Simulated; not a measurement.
# Magnetic state of NiPt3 from several starts

Does NiPt3 prefer parallel or opposed moments?

Program: an electronic-structure code. Level of theory: PBE; plane-wave spin-polarised DFT, collinear, default PAW files, self-consistent single point. Results are calculated unless marked as measured.

Report form: the programs' logs are mostly left out.

## 1. Set-up

Symmetry: Pm-3m, No. 221, cubic system. The conventional cell has a = 3.855 Å, b = 3.855 Å, c = 3.855 Å, α = 90.00°, β = 90.00°, γ = 90.00°. Ni has 12 Pt at 2.73 Å nearest. Nearest to Pt lie 4 Ni at 2.73 Å and 8 Pt at 2.73 Å. Farther neighbours are not listed.

## 2. Start 1: ferro +

The first start has every moment pointing the same way.

File input.yaml:

```yaml
crystal:
  lattice:
    - [3.8550366, 0.0, 0.0]
    - [0.0, 3.8550366, 0.0]
    - [0.0, 0.0, 3.8550366]
  atoms:
    - { symbol: Ni, position: [0.0, 0.0, 0.0], spin: 1.0 }
    - { symbol: Pt, position: [0.0, 0.5, 0.5] }
    - { symbol: Pt, position: [0.5, 0.0, 0.5] }
    - { symbol: Pt, position: [0.5, 0.5, 0.0] }
magnetization:
  spin_polarized: true
kpoints:
  mp_grid: { grid: [10, 10, 10] }
hamiltonian:
  xc: pbe
scf:
  occupations: { method: fermi_dirac, width: 0.1 }
  lower_state_search: "off"
checkpoint:
  write: ground.run
  compress: false
  write_wavefunctions: false
  write_every: 100000
```

Launch:

```bash
$ dft run input.yaml --threads 2 --pin off --max-ram 5120MiB --backend cpu --events-out ev --progress --plain --runs-dir out
```

Wall time 16 s (2 threads of Arm Neoverse V1, shared host); peak memory 0.45 GiB; 30 s of CPU time.

Site moment by atom:

| atom | site moment (μB) |
| --- | --- |
| Ni1 | 0.666 |
| Pt2 | 0.142 |
| Pt3 | 0.142 |
| Pt4 | 0.142 |

The run ends ferromagnetic, with moments up to 0.666 μB.

## 3. Order 2, typed as antiferro q=(1/2,1/2,1/2) +−

Wavevectors q are in fractions of the reciprocal vectors of the first cell as typed.

Opposed moments come next; the k mesh has the same density, so that energies compare.

This order needs a doubled cell of 8 atoms.

input.yaml, the sections that differ from step 2:

```yaml
crystal:
  lattice:
    - [7.7100732, 0.0, 0.0]
    - [3.8550366, 3.8550366, 0.0]
    - [3.8550366, 0.0, 3.8550366]
  atoms:
    - { symbol: Ni, position: [0.0, 0.0, 0.0], spin: 1.0 }
    - { symbol: Ni, position: [0.5, 0.0, 0.0], spin: -1.0 }
    - { symbol: Pt, position: [0.5, 0.5, 0.5] }
    - { symbol: Pt, position: [0.0, 0.5, 0.5] }
    - { symbol: Pt, position: [0.0, 0.0, 0.5] }
    - { symbol: Pt, position: [0.5, 0.0, 0.5] }
    - { symbol: Pt, position: [0.0, 0.5, 0.0] }
    - { symbol: Pt, position: [0.5, 0.5, 0.0] }
kpoints:
  mp_grid: { grid: [5, 10, 10] }
# magnetization, hamiltonian, scf, checkpoint: as in step 2
```

Elapsed: 16 s, on 2 threads; peak memory 0.67 GiB; 31 s of CPU time.

Site moment by atom:

| atom | site moment (μB) |
| --- | --- |
| Ni1 | 0.757 |
| Ni2 | -0.757 |
| Pt3 | 0.000 |
| Pt4 | 0.000 |
| Pt5 | 0.000 |
| Pt6 | 0.000 |
| Pt7 | 0.000 |
| Pt8 | 0.000 |

The run ends antiferromagnetic, with moments up to 0.757 μB, 0.548 meV an atom above the first run in free energy.

## 4. Order 3, typed as antiferro q=(0,0,1/2) +−

A self-consistent run from these starting moments shows which magnetic state they lead to.

The cell is doubled to 8 atoms to hold this order.

This run holds the same structure in another cell (a 7.710 → 3.855 Å, b 5.452 → 3.855 Å, c 5.452 → 7.710 Å, α 60.0 → 90.0°, β 45.0 → 90.0°, γ 45.0 → 90.0°).

input.yaml, the sections that differ from step 3:

```yaml
crystal:
  lattice:
    - [3.8550366, 0.0, 0.0]
    - [0.0, 3.8550366, 0.0]
    - [0.0, 0.0, 7.7100732]
  atoms:
    - { symbol: Ni, position: [0.0, 0.0, 0.0], spin: 1.0 }
    - { symbol: Ni, position: [0.0, 0.0, 0.5], spin: -1.0 }
    - { symbol: Pt, position: [0.0, 0.5, 0.25] }
    - { symbol: Pt, position: [0.0, 0.5, 0.75] }
    - { symbol: Pt, position: [0.5, 0.0, 0.25] }
    - { symbol: Pt, position: [0.5, 0.0, 0.75] }
    - { symbol: Pt, position: [0.5, 0.5, 0.0] }
    - { symbol: Pt, position: [0.5, 0.5, 0.5] }
kpoints:
  mp_grid: { grid: [10, 10, 5] }
# magnetization, hamiltonian, scf, checkpoint: as in step 3
```

It took 37 s on 2 threads; peak memory 0.92 GiB; 74 s of CPU time.

Site moment by atom:

| atom | site moment (μB) |
| --- | --- |
| Ni1 | 0.416 |
| Ni2 | -0.416 |
| Pt3 | 0.000 |
| Pt4 | 0.000 |
| Pt5 | 0.000 |
| Pt6 | 0.000 |
| Pt7 | 0.041 |
| Pt8 | -0.041 |

The run ends antiferromagnetic, with moments up to 0.416 μB, 4.35 meV an atom above the first run in free energy.

## 5. Run 4 (antiferro q=(0,1/2,1/2) +−)

The density is converged from the given moments; the state reached depends on that start.

This order needs a doubled cell of 8 atoms.

This run holds the same structure in another cell (b 3.855 → 7.710 Å, c 7.710 → 5.452 Å, α 90.0 → 45.0°).

input.yaml, the sections that differ from step 4:

```yaml
crystal:
  lattice:
    - [3.8550366, 0.0, 0.0]
    - [0.0, 7.7100732, 0.0]
    - [0.0, 3.8550366, 3.8550366]
  atoms:
    - { symbol: Ni, position: [0.0, 0.0, 0.0], spin: 1.0 }
    - { symbol: Ni, position: [0.0, 0.5, 0.0], spin: -1.0 }
    - { symbol: Pt, position: [0.0, 0.0, 0.5] }
    - { symbol: Pt, position: [0.0, 0.5, 0.5] }
    - { symbol: Pt, position: [0.5, 0.75, 0.5] }
    - { symbol: Pt, position: [0.5, 0.25, 0.5] }
    - { symbol: Pt, position: [0.5, 0.25, 0.0] }
    - { symbol: Pt, position: [0.5, 0.75, 0.0] }
kpoints:
  mp_grid: { grid: [10, 5, 10] }
# magnetization, hamiltonian, scf, checkpoint: as in step 4
```

It took 59 s on 2 threads; peak memory 1 GiB.

The run ends antiferromagnetic, with moments up to 0.242 μB, 4.79 meV an atom above the first run in free energy.

## 6. The states side by side

Lowest of the starts tried; no proof of the ground state. Ranking, by row:

| typed order | final state | order kept | energy over the lowest (meV an atom) | energy (meV a magnetic atom) | largest moment (μB) | net moment (μB a cell) | atoms |
| --- | --- | --- | --- | --- | --- | --- | --- |
| ferro + | ferromagnetic | yes | 0 | 0 | 0.666 | 1.055 | 4 |
| antiferro q=(1/2,1/2,1/2) +- | antiferromagnetic | yes | 0.548 | 2.193 | 0.757 | 0 | 8 |
| antiferro q=(0,0,1/2) +- | antiferromagnetic | yes | 4.35 | 17.4 | 0.416 | 0 | 8 |
| antiferro q=(0,1/2,1/2) +- | antiferromagnetic | yes | 4.787 | 19.15 | 0.242 | 0 | 8 |

## 7. Against a Heisenberg model

Couplings from a run on the lowest state (constrained moments), for some of the shells:

| pair | distance (Å) | mean J (meV) | range within the shell (meV) |
| --- | --- | --- | --- |
| Ni–Ni | 3.86 | 0.0292 | 0 |
| Ni–Ni | 5.45 | 1.16 | 0 |
| Ni–Ni | 6.68 | -0.0752 | 0 |
| Ni–Ni | 7.71 | -0.0443 | 0 |
| Ni–Ni | 8.62 | 0.0910 | 0 |
| Ni–Ni | 9.44 | 0.0715 | 0 |

With E = −Σ J e·e over ordered pairs, summed pair by pair out to 10.90 Å, the orders cost (meV a magnetic atom):

| typed order | self-consistent | from the couplings |
| --- | --- | --- |
| ferro + | 0.0 | 0.0 |
| antiferro q=(1/2,1/2,1/2) +- | 2.2 | 3.5 |
| antiferro q=(0,0,1/2) +- | 17.4 | 21.2 |
| antiferro q=(0,1/2,1/2) +- | 19.1 | 24.0 |

## 8. Summary of results

```
lowest state found                : ferromagnetic (typed ferro +)
largest site moment in that state : 0.666 μB
net moment a cell in that state   : 1.06 μB
next state                        : antiferromagnetic, 2.19 meV a magnetic atom higher
```

In words: Of the runs that finished, the ferromagnetic state from the start «ferro +» lies lowest, with moments up to 0.666 μB, 2.2 meV a magnetic atom below the next, an antiferromagnetic state. The couplings rank the orders as the self-consistent runs do; the largest miss is 4.83 meV, on an order at 19.1 meV. The smearing matters: by the energies extrapolated to zero width, «antiferro q=(1/2,1/2,1/2) +−» would come first. These are free energies at a smearing of 0.1 eV.

To bear in mind: Only free energies at a smearing of 0.1 eV are compared; with states at the Fermi level the differences shift at zero width. Only the starts of this study were tried; further patterns, canted and longer-period orders are not in the ranking. The cell is a computed entry of a database, at its computed volume; whether it is the phase that this substance takes at low temperature was not checked, so the results belong to this structure alone. The program's own search for lower states was off in the run that this rests on.

[Logs and program files are shortened in this print: banners, set-up blocks, solver, clock and traceback lines can be left out without a mark of their own.]

[Logs are printed without paths, hosts, clocks, repeated set-up lines and the standing remarks that a program may print on its own settings, such as how far it seeks lower states.]

[Hosts, paths, dates, database ids (printed as entryN), source tags and the programs' standing remarks are cut or masked in the printed files.]

[Where a cell is said to come from a database of computed structures, the database is the Materials Project.]
